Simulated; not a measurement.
# Levels of theory for the phonons of MoS2 (P-3m1), part 2 of 2

Aim: how much do the phonons of MoS2 (P-3m1) hang on the functional and the potentials, and what does each cost?

DFT PBEsol, scalar-relativistic, plane waves, PAW (the session's first sound run).

So far: Set-up; Bringing the structure to rest.

**3. Relaxation**

The relaxation is repeated from its end on the same settings, as a check that it has come to rest.

input.yaml reads:

```yaml
crystal:
  lattice:
    - [3.1407518647, 0.0, 0.0]
    - [-1.5703759324, 2.7199709018, 0.0]
    - [0.0, 0.0, 6.1218400302]
  atoms:
    - { symbol: Mo, position: [0.0, 0.0, 0.5] }
    - { symbol: S, position: [0.3333333333, 0.6666666667, 0.2409132531] }
    - { symbol: S, position: [0.6666666667, 0.3333333333, 0.7590867469] }
kpoints:
  mp_grid: { grid: [15, 15, 8] }
hamiltonian:
  xc: pbesol
scf:
  occupations: { method: gaussian, width: 0.1 }
output:
  forces: true
  stress: true
  eigenvalues: true
  write_density: true
  write_potential: true
  elf: true
  volumetric_format: npy
relax:
  adjacent_minimum: "off"
  f_tol: 0.005
  max_steps: 80
  cell: { stress_tol: 0.05 }
```

Launch:

```console
$ dft run input.yaml --threads 8 --pin off --max-ram 16384MiB --backend cpu --events-out ev --progress --plain --runs-dir out
```

Numbers of over 12 decimals in the logs are rounded to 6 here.

Log:

```text
[...]
Crystal: 3 atoms, lattice volume = 52.297 Å³
Basis set: ecut = 420 eV, 1005 PW (Γ), exchange–correlation on 48×48×90 points (8 copies of the dense FFT grid, shifted against one another)
Bands: 17, of which v1, the nominal top of the filled ones, is band 13 counted from 1 (12 counted from 0)
Symmetry: 12 space group operations
[...]
k-points: 192 of 1800
[...]
--- Relaxed structure (1 steps of the walk, 1 accepted, 1 SCFs on fresh bases) ---
[...]
cell:  # Å, volume = 52.2974 Å³
    - [3.140752, 2.8867576874453693e-11, 0.0]
    - [-1.570376, 2.719971, 0.0]
    - [0.0, 0.0, 6.1218400302]
  atoms:
    - { symbol: Mo, position: [0.0, 0.0, 0.5] }
    - { symbol: S, position: [0.333333, 0.666667, 0.2409132531] }
    - { symbol: S, position: [0.666667, 0.333333, 0.7590867469] }
[key lines of the parts left out:]
SCF converged after 6 iterations
Free energy (F): -6669.339980 eV
Fermi energy:    11.431890 eV
P = ⅓ Tr σ = 0.0298 GPa (0.298 kbar)
```

Wall time 5.9 s (8 threads of Arm Neoverse N1, shared host); peak memory 0.51 GiB.

Little changed from the start: no atom moved by 0.005 Å and no cell edge by 0.1 %.

In this step the volume went from 17.43 to 17.43 Å³/atom.

**4. Tight relaxation**

Phonons need a cell at rest on their own settings, so the relaxation is repeated with tight tolerances on forces and stress, using the mesh and the filling of the phonon run that follows.

input.yaml, the sections that differ from step 3:

```yaml
scf:
  occupations: { method: methfessel_paxton, width: 0.2 }
output:
  forces: true
  stress: true
  eigenvalues: true
relax:
  adjacent_minimum: "off"
  f_tol: 0.001
  max_steps: 60
  cell: { stress_tol: 0.01 }
# crystal, kpoints, hamiltonian: as in step 3
```

Log:

```text
[...]
Crystal: 3 atoms, lattice volume = 52.297 Å³
Basis set: ecut = 420 eV, 1005 PW (Γ), exchange–correlation on 48×48×90 points (8 copies of the dense FFT grid, shifted against one another)
Bands: 17, of which v1, the nominal top of the filled ones, is band 13 counted from 1 (12 counted from 0)
Symmetry: 12 space group operations
[...]
k-points: 192 of 1800
[...]
--- Relaxed structure (4 steps of the walk, 4 accepted, 1 SCFs on fresh bases) ---
[...]
cell:  # Å, volume = 52.2724 Å³
    - [3.140935, 2.8869258079466128e-11, 0]
    - [-1.570467, 2.720129, 0]
    - [-1.8199503228103198e-19, 1.0507488087643251e-19, 6.118205]
  atoms:
    - { symbol: Mo, position: [0, 0, 0.500000] }
    - { symbol: S, position: [0.333333, 0.666667, 0.240762] }
    - { symbol: S, position: [0.666667, 0.333333, 0.759238] }
[key lines of the parts left out:]
SCF converged after 5 iterations
Free energy (F): -6669.336418 eV
Fermi energy:    11.443312 eV
P = ⅓ Tr σ = -0.0017 GPa (-0.017 kbar)
```

The job ended after 11 s (8 threads; peak memory 0.51 GiB).

Little changed from the start: no atom moved by 0.005 Å and no cell edge by 0.1 %.

This step gave:

| Item | Value |
| --- | --- |
| pressure | -0.001665 GPa |
| volume per atom | 17.42 Å³ |

The largest force component left is 0.0036 meV/Å and the pressure is -0.002 GPa, within the tolerances set. The cell now holds 17.42 Å³/atom.

**5. Phonons at this level, cutoff 420 eV, level PBEsol, PAW**

Phonons at the base level, against which the other rungs are read.

input.yaml, the sections that differ from step 4:

```yaml
crystal:
  lattice:
    - [3.1409347774, 0.0, 0.0]
    - [-1.5704673887, 2.7201293089, 0.0]
    - [0.0, 0.0, 6.1182049722]
  atoms:
    - { symbol: Mo, position: [0.0, 0.0, 0.5] }
    - { symbol: S, position: [0.3333333333, 0.6666666667, 0.2407623372] }
    - { symbol: S, position: [0.6666666667, 0.3333333333, 0.7592376628] }
output:
  eigenvalues: true
phonons:
  method: dfpt
# kpoints, hamiltonian, scf: as in step 4
# relax: removed
```

Log:

```text
[...]
Crystal: 3 atoms, lattice volume = 52.272 Å³
Basis set: ecut = 420 eV, 1005 PW (Γ), exchange–correlation on 48×48×90 points (8 copies of the dense FFT grid, shifted against one another)
Bands: 17, of which v1, the nominal top of the filled ones, is band 13 counted from 1 (12 counted from 0)
Symmetry: 12 space group operations
k-points: 488 of 1800 (irreducible under 2 space group operations, time reversal used)
[...]
SCF iter   1: F=—  HF=-6669.338770 eV  |F-HF|=—  |Δ(HF+E_count)|=         —  Δρ=5.54e-3  dr2=1.17e-2  ethr=1.77e-3  ⟨swp⟩=5.0  Hψ=43660  notcnv=0
[...]
SCF iter  10: F=-6669.336418 eV  HF=-6669.336418 eV  |F-HF|=9.09e-13  |Δ(HF+E_count)|=  2.73e-12  S|Δr|=    0.00e0  Δρ=2.78e-8  dr2=4.26e-13  ethr=1.00e-12  ⟨swp⟩=5.9  Hψ=35469  notcnv=0
SCF 1 converged in 10 iterations: F = -6669.336418 eV  dr2 = 4.26e-13
[...]
DFPT response loops at Γ: preconditioner auto → Kerker (q_TF=auto, 2.429 Å⁻¹) (partly filled bands, converged f_vac=0.008); β = 1.00, the filter's whole step (`scf.mixing.beta` (0.50) is not read by the response loops under this deck's `scf.mixing.preconditioner`; to damp them name `kerker` or `kerker_dos`, under which they read `scf.mixing.beta`, and type it under 1.00, their step now; both keys bind the ground state too); Broyden in place of MSR1
SCF converged after 10 iterations
[...]
Free energy (F): -6669.336418 eV
[...]
Internal energy: -6669.338519 eV  (E = F + TS)
E sigma→0 (E₀):  -6669.336943 eV
Entropy (-TS):   0.002101 eV (0.700 meV/atom)
Fermi energy:    11.443312 eV
[...]
--- Band table (eV; the first three rows and the last of 488) ---
  k-point 0: bands = [... 9 lower, 9.6868, 9.8392, 10.5370, 10.5370, 11.3900, 11.3900, 14.5983, 14.5983]
  k-point 1: bands = [... 9 lower, 9.0293, 10.3904, 10.5354, 10.5354, 11.3710, 11.3710, 14.6371, 14.6371]
  k-point 2: bands = [... 9 lower, 8.2671, 10.5316, 10.5316, 10.8554, 11.3265, 11.3265, 14.7309, 14.7309]
  k-point 487: bands = [... 9 lower, 7.1214, 7.4320, 8.5734, 10.9727, 12.0386, 13.2063, 13.5339, 15.5380]
--- Phonons (Γ-DFPT): 4 representative perturbations + reference, on 488 of 1800 k-points (Σ response iterations 12) ---
  k mesh reduced under 2 symmetry operations, with k and −k counted as one. Each operation leaves every solved perturbation unchanged. A smaller set is not used because it would not reduce the number of displacements times k-points to solve
  ASR residual: 1.418e-5 → 0.000e0 eV/Å²; symmetrization residual: 6.618e-6 eV/Å²
  ASR residual per site (eV/Å²): 1.42e-5 7.20e-6 7.20e-6
  Γ frequencies (cm⁻¹): 0.00 0.00 0.00 221.49 221.49 266.04 266.04 372.85 398.21
  non-analytic LO–TO correction: not included (Born effective charges unavailable; polar crystals: no LO–TO splitting at Γ)
```

Wall time 50 s (8 threads); peak memory 1.5 GiB.

Numbers from this step:

- sum-rule residual before enforcement: 1.42e-5 eV/Å²
- point group: -3m
- highest optical mode at the zone centre (no LO-TO term): 398.2 cm⁻¹
- lowest optical zone-centre mode: 221.5 cm⁻¹

Patterns of degenerate modes are one choice out of their space. The modes at Γ (shares of kinetic energy by element, %):

```csv
mode,frequency (cm⁻¹),symmetry,Mo %,S %
1,0.0,acoustic,60,40
2,0.0,acoustic,60,40
3,0.0,acoustic,60,40
4,221.5,Eu,40,60
5,221.5,Eu,40,60
6,266.0,Eg,0,100
7,266.0,Eg,0,100
8,372.9,A1g,0,100
9,398.2,A2u,40,60
```

Displacements in mode 5 (221.5 cm⁻¹), the largest set to 1:
```
Mo1 -0.01  0.67  0.00
S2   0.01 -1.00  0.00
S3   0.01 -1.00  0.00
```

Displacements in mode 7 (266.0 cm⁻¹), the largest set to 1:
```
Mo1  0.00  0.00  0.00
S2  -0.01  1.00  0.00
S3   0.01 -1.00  0.00
```

Acoustic zeros apart, the lowest mode solved is real, 221 cm⁻¹.

**6. Relaxation at the next level, cutoff 420 eV, level LDA, PAW**

LDA is the simplest rung. It overbinds, so a smaller cell is to be expected. The cell is relaxed at this level first, starting from the base cell; the level goes from PBEsol, PAW to LDA, PAW.

This step: DFT LDA, scalar-relativistic, plane waves, PAW.

input.yaml, as its differences from that of step 5:

```diff
@@ -12,3 +12,3 @@
 hamiltonian:
-  xc: pbesol
+  xc: lda
 scf:
@@ -16,4 +16,9 @@
 output:
+  forces: true
+  stress: true
   eigenvalues: true
-phonons:
-  method: dfpt
+relax:
+  adjacent_minimum: "off"
+  f_tol: 0.001
+  max_steps: 60
+  cell: { stress_tol: 0.01 }
```

Log:

```text
[...]
Crystal: 3 atoms, lattice volume = 52.272 Å³
Basis set: ecut = 420 eV, 1005 PW (Γ)
Bands: 17, of which v1, the nominal top of the filled ones, is band 13 counted from 1 (12 counted from 0)
Symmetry: 12 space group operations
[...]
k-points: 192 of 1800
[...]
--- Relaxed structure (7 steps of the walk, 7 accepted, 1 SCFs on fresh bases) ---
[...]
cell:  # Å, volume = 49.3565 Å³
    - [3.142802, 0, -1.3090705893061439e-17]
    - [-1.571401, 2.721746, 6.545352946530705e-18]
    - [-2.549929481510035e-17, 0, 5.770052]
  atoms:
    - { symbol: Mo, position: [0.0, 0, 0.500000] }
    - { symbol: S, position: [0.333333, 0.666667, 0.228646] }
    - { symbol: S, position: [0.666667, 0.333333, 0.771354] }
[key lines of the parts left out:]
SCF converged after 5 iterations
Free energy (F): -6584.068495 eV
Fermi energy:    12.292587 eV
P = ⅓ Tr σ = -0.0041 GPa (-0.041 kbar)
```

The job ended after 19 s (8 threads; peak memory 0.51 GiB; 2.3 min of CPU time).

Relaxation path:

```csv
step,energy less that of the first step (eV),largest force component (eV/Å),pressure (GPa),volume (Å³)
1,0.0000,0.1674,-2.78,52.27
2,-0.0086,0.0587,1.47,48.99
3,-0.0156,0.0233,-0.11,50.17
4,-0.0174,0.0135,-0.11,49.95
5,-0.0193,0.0121,0.14,49.20
6,-0.0194,0.0005,-0.01,49.39
7,-0.0194,0.0001,0.00,49.36
8*,-0.0192,0.0001,0.00,49.36
```

Relaxation steps marked * repeat the geometry before them on a plane-wave basis chosen anew for their cell, so energy and pressure can jump there.

Forces are held to the 12 operations that the run works with; a distortion that breaks them can't arise in this run.

```csv
"conventional cell, symmetrised",before,after,change
a (Å),3.141,3.143,+0.1 %
b (Å),3.141,3.143,+0.1 %
c (Å),6.118,5.770,-5.7 %
volume (Å³/atom),17.42,16.45,-5.6 %
```

The atoms that moved most (Å, as changes of fractional coordinates times the final cell):

```csv
atom,dx,dy,dz,length
S3,0.000,0.000,0.070,0.070
S2,0.000,0.000,-0.070,0.070
```

Final coordinates:

```cif
data_structure
_symmetry_space_group_name_H-M 'P 1'
_symmetry_Int_Tables_number 1
_cell_length_a 3.1428
_cell_length_b 3.1428
_cell_length_c 5.7701
_cell_angle_alpha 90.000
_cell_angle_beta 90.000
_cell_angle_gamma 120.000
_cell_volume 49.36
loop_
_atom_site_label
_atom_site_type_symbol
_atom_site_fract_x
_atom_site_fract_y
_atom_site_fract_z
_atom_site_occupancy
Mo1 Mo 0.00000 0.00000 0.50000 1
S2 S 0.33333 0.66667 0.22865 1
S3 S 0.66667 0.33333 0.77135 1
```

Numbers from this step:

```
pressure        : -0.004137 GPa
volume per atom : 16.45 Å³
```

The volume is 16.45 Å³/atom, -5.6 % against the base level.

**7. Phonons at this level, cutoff 420 eV, level LDA, PAW**

Phonons at this level's own cell.

input.yaml, the sections that differ from step 6:

```yaml
crystal:
  lattice:
    - [3.1428017866, 0.0, 0.0]
    - [-1.5714008933, 2.7217461862, 0.0]
    - [0.0, 0.0, 5.7700523942]
  atoms:
    - { symbol: Mo, position: [0.0, 0.0, 0.5] }
    - { symbol: S, position: [0.3333333333, 0.6666666667, 0.2286457167] }
    - { symbol: S, position: [0.6666666667, 0.3333333333, 0.7713542833] }
output:
  eigenvalues: true
phonons:
  method: dfpt
# kpoints, hamiltonian, scf: as in step 6
# relax: removed
```

Log:

```text
[...]
Crystal: 3 atoms, lattice volume = 49.357 Å³
Basis set: ecut = 420 eV, 931 PW (Γ), exchange–correlation on 48×48×80 points (8 copies of the dense FFT grid, shifted against one another)
Bands: 17, of which v1, the nominal top of the filled ones, is band 13 counted from 1 (12 counted from 0)
Symmetry: 12 space group operations
k-points: 488 of 1800 (irreducible under 2 space group operations, time reversal used)
[...]
k-point 2: bands = [... 9 lower, 9.1893, 11.3307, 11.3307, 12.0789, 12.0789, 12.0848, 15.5893, 15.5893]
  k-point 487: bands = [... 9 lower, 7.8840, 8.2248, 9.4217, 11.7926, 13.1033, 14.0098, 14.4485, 16.3950]
[...]
ASR residual: 1.278e-5 → 0.000e0 eV/Å²; symmetrization residual: 1.210e-5 eV/Å²
  ASR residual per site (eV/Å²): 4.40e-6 1.28e-5 1.28e-5
  Γ frequencies (cm⁻¹): 0.00 0.00 0.00 221.23 221.23 272.32 272.32 382.40 400.64
[...]
[key lines of the parts left out:]
SCF converged after 10 iterations
Free energy (F): -6584.068498 eV
Fermi energy:    12.292587 eV
```

Run time: 44 s. Hardware: 8 threads; peak memory 1.4 GiB.

The highest optical mode at the zone centre (no LO-TO term) is 400.6 cm⁻¹, +2.4 cm⁻¹ against the base run, at a volume -5.6 % from the base. Acoustic zeros apart, the lowest mode solved is real, 221 cm⁻¹.

**8. Relaxation at the next level, cutoff 500 eV, level r2SCAN, PAW**

The meta-GGA r2SCAN uses the kinetic energy density and often gives cells nearer experiment than a GGA. The cell is relaxed at this level first, starting from the base cell; the level goes from PBEsol, PAW to r2SCAN, PAW, with a cutoff of 500 eV.

This step: DFT r2SCAN, scalar-relativistic, plane waves, PAW.

input.yaml reads:

```yaml
crystal:
  lattice:
    - [3.1409347774, 0.0, 0.0]
    - [-1.5704673887, 2.7201293089, 0.0]
    - [0.0, 0.0, 6.1182049722]
  atoms:
    - { symbol: Mo, position: [0.0, 0.0, 0.5] }
    - { symbol: S, position: [0.3333333333, 0.6666666667, 0.2407623372] }
    - { symbol: S, position: [0.6666666667, 0.3333333333, 0.7592376628] }
kpoints:
  mp_grid: { grid: [15, 15, 8] }
hamiltonian:
  xc: r2scan
scf:
  occupations: { method: methfessel_paxton, width: 0.2 }
output:
  forces: true
  stress: true
  eigenvalues: true
relax:
  adjacent_minimum: "off"
  f_tol: 0.001
  max_steps: 60
  cell: { stress_tol: 0.01 }
```

Log:

```text
[...]
Crystal: 3 atoms, lattice volume = 52.272 Å³
Basis set: ecut = 500 eV, 1319 PW (Γ), exchange–correlation on 96×96×180 points (64 copies of the dense FFT grid, shifted against one another)
Bands: 17, of which v1, the nominal top of the filled ones, is band 13 counted from 1 (12 counted from 0)
Symmetry: 12 space group operations
[...]
k-points: 192 of 1800
[...]
--- Relaxed structure (7 steps of the walk, 7 accepted, 1 SCFs on fresh bases) ---
[...]
cell:  # Å, volume = 56.3499 Å³
    - [3.227722, 0, 1.1262201173471072e-17]
    - [-1.613861, 2.795289, -5.631100586735529e-18]
    - [2.1937563209751977e-17, 0, 6.245547]
  atoms:
    - { symbol: Mo, position: [0, 0, 0.500000] }
    - { symbol: S, position: [0.333333, 0.666667, 0.252494] }
    - { symbol: S, position: [0.666667, 0.333333, 0.747506] }
[key lines of the parts left out:]
SCF converged after 6 iterations
Free energy (F): -6781.274318 eV
Fermi energy:    10.235818 eV
P = ⅓ Tr σ = 0.0023 GPa (0.023 kbar)
```

The job ended after 40 s (8 threads; peak memory 0.67 GiB; 5 min of CPU time).

The steps of the relaxation:

```csv
step,energy less that of the first step (eV),largest force component (eV/Å),pressure (GPa),volume (Å³)
1,0.0000,0.0307,4.27,52.27
2,-0.0172,0.2970,-0.97,60.07
3,-0.0537,0.0188,-0.19,57.10
4,-0.0543,0.0047,-0.03,56.61
5,-0.0544,0.0056,0.03,56.48
6,-0.0545,0.0029,-0.03,56.37
7,-0.0545,0.0001,0.00,56.35
8*,-0.0555,0.0000,0.00,56.35
```

Relaxation steps marked * repeat the geometry before them on a plane-wave basis chosen anew for their cell, so energy and pressure can jump there.

The run keeps the 12 symmetry operations that it works with, so distortions that break them were not tested.

```csv
"conventional cell, symmetrised",before,after,change
a (Å),3.141,3.228,+2.8 %
b (Å),3.141,3.228,+2.8 %
c (Å),6.118,6.246,+2.1 %
volume (Å³/atom),17.42,18.78,+7.8 %
```

The atoms that moved most (Å, as changes of fractional coordinates times the final cell):

```csv
atom,dx,dy,dz,length
S2,0.000,0.000,0.073,0.073
S3,0.000,0.000,-0.073,0.073
```

Final coordinates:

```xyz
3
Lattice="3.2277 0.0000 0.0000 -1.6139 2.7953 0.0000 0.0000 0.0000 6.2455" Properties=species:S:1:pos:R:3 pbc="T T T"
Mo    0.0000    0.0000    3.1228
S     0.0000    1.8635    1.5770
S     1.6139    0.9318    4.6686
```

This step gave:

| Quantity | Value |
| --- | --- |
| pressure | 0.002329 GPa |
| volume per atom | 18.78 Å³ |

The volume is 18.78 Å³/atom, +7.8 % against the base level.

The cell grew by 7.8 % in volume. From the first step to the last the energy fell by 0.055 eV, across changes of basis, and the largest move was 0.07 Å (S2 and 1 other atom alike).

**9. Phonons at this level, cutoff 500 eV, level r2SCAN, PAW**

Phonons at this level's own cell.

input.yaml, the sections that differ from step 8:

```yaml
crystal:
  lattice:
    - [3.2277218555, 0.0, 0.0]
    - [-1.6138609278, 2.7952891232, 0.0]
    - [0.0, 0.0, 6.2455470319]
  atoms:
    - { symbol: Mo, position: [0.0, 0.0, 0.5] }
    - { symbol: S, position: [0.3333333333, 0.6666666667, 0.2524939674] }
    - { symbol: S, position: [0.6666666667, 0.3333333333, 0.7475060326] }
output:
  eigenvalues: true
phonons:
  method: dfpt
# kpoints, hamiltonian, scf: as in step 8
# relax: removed
```

Log:

```text
[...]
Crystal: 3 atoms, lattice volume = 56.350 Å³
Basis set: ecut = 500 eV, 1421 PW (Γ), exchange–correlation on 120×120×240 points (125 copies of the dense FFT grid, shifted against one another)
Bands: 17, of which v1, the nominal top of the filled ones, is band 13 counted from 1 (12 counted from 0)
Symmetry: 12 space group operations
k-points: 488 of 1800 (irreducible under 2 space group operations, time reversal used)
[...]
k-point 2: bands = [... 9 lower, 7.2086, 9.1975, 9.1975, 9.7504, 9.7504, 9.8214, 13.6187, 13.6187]
  k-point 487: bands = [... 9 lower, 5.7725, 6.1538, 7.3154, 9.8098, 10.8193, 11.7584, 12.5305, 14.4575]
[...]
ASR residual: 8.292e-5 → 0.000e0 eV/Å²; symmetrization residual: 3.772e-6 eV/Å²
  ASR residual per site (eV/Å²): 2.43e-5 8.29e-5 8.29e-5
  Γ frequencies (cm⁻¹): 0.00 0.00 0.00 206.00 206.00 263.76 263.76 369.88 400.63
[...]
[key lines of the parts left out:]
SCF converged after 10 iterations
Free energy (F): -6781.274321 eV
Fermi energy:    10.235818 eV
```

Elapsed: 3.6 min, on 8 threads; peak memory 2.4 GiB; 28 min of CPU time.

The highest optical mode at the zone centre (no LO-TO term) is 400.6 cm⁻¹, +2.4 cm⁻¹ against the base run, at a volume +7.8 % from the base. Acoustic zeros apart, the lowest mode solved is real, 206 cm⁻¹.

**10. The series together**

Times are for 8 threads of Arm Neoverse N1, shared host. The runs compared:

```csv
no.,level,highest optical mode at the zone centre (no LO-TO term) (cm⁻¹),volume per atom (Å³),lowest optical zone-centre mode (cm⁻¹),time,memory (GiB)
1,"PBEsol, PAW",398.2,17.42,221.5,50 s,1.5
2,"LDA, PAW",400.6,16.45,221.2,44 s,1.4
3,"r2SCAN, PAW",400.6,18.78,206,3.6 min,2.4
```

**11. The ladder**

All rungs together, with their cost.

Cost is the CPU time of the rung's last relaxation and its phonon run. Ladder, by row:

```csv
level,volume (Å³/atom),gap on mesh (eV),highest optical mode at Γ (cm⁻¹),"lowest solved mode, acoustic zeros apart (cm⁻¹)",highest frequency (cm⁻¹),zero-point energy (eV/cell),mean ε∞,core-minutes
"PBEsol, PAW",17.42,0,398.2,221.5,–,–,–,7.1
"LDA, PAW",16.45,0,400.6,221.2,–,–,–,7.4
"r2SCAN, PAW",18.78,0,400.6,206,–,–,–,32.6
```

**12. Summary of results**

```json
{
  "highest optical mode at the zone centre (no LO-TO term), PBEsol, PAW": "398 cm⁻¹",
  "highest optical mode at the zone centre (no LO-TO term), LDA, PAW": "401 cm⁻¹",
  "highest optical mode at the zone centre (no LO-TO term), r2SCAN, PAW": "401 cm⁻¹"
}
```

In words: By the CPU time of the phonon run, the cheapest rung within 2 % of the dearest one (r2SCAN, PAW, 401 cm⁻¹) in this frequency is LDA, PAW (401 cm⁻¹). Cost alone does not say which rung is right; that takes a measurement or a higher method. Across the rungs the highest optical mode at the zone centre (no LO-TO term) spans 398 cm⁻¹ (PBEsol, PAW) to 401 cm⁻¹ (LDA, PAW), a spread of 0.6 % of the base value, while the cell spans 16.45 (LDA, PAW) to 18.78 Å³/atom (r2SCAN, PAW). The phonon runs cost from 5.1 min (LDA, PAW) to 28 min (r2SCAN, PAW) of CPU time. The lowest optical mode at Γ spans 206 cm⁻¹ (r2SCAN, PAW) to 221 cm⁻¹ (PBEsol, PAW). With no gap, or one that is small against the smearing, the frequencies hang on the k mesh and the smearing, most of all near Kohn anomalies. These are harmonic frequencies at zero temperature: anharmonic shifts, linewidths and thermal expansion are left out.

[Logs are printed without paths, hosts, clocks, repeated set-up lines and the standing remarks that a program may print on its own settings, such as how far it seeks lower states.]

[Hosts, paths, dates, database ids (printed as entryN), source tags and the programs' standing remarks are cut or masked in the printed files.]
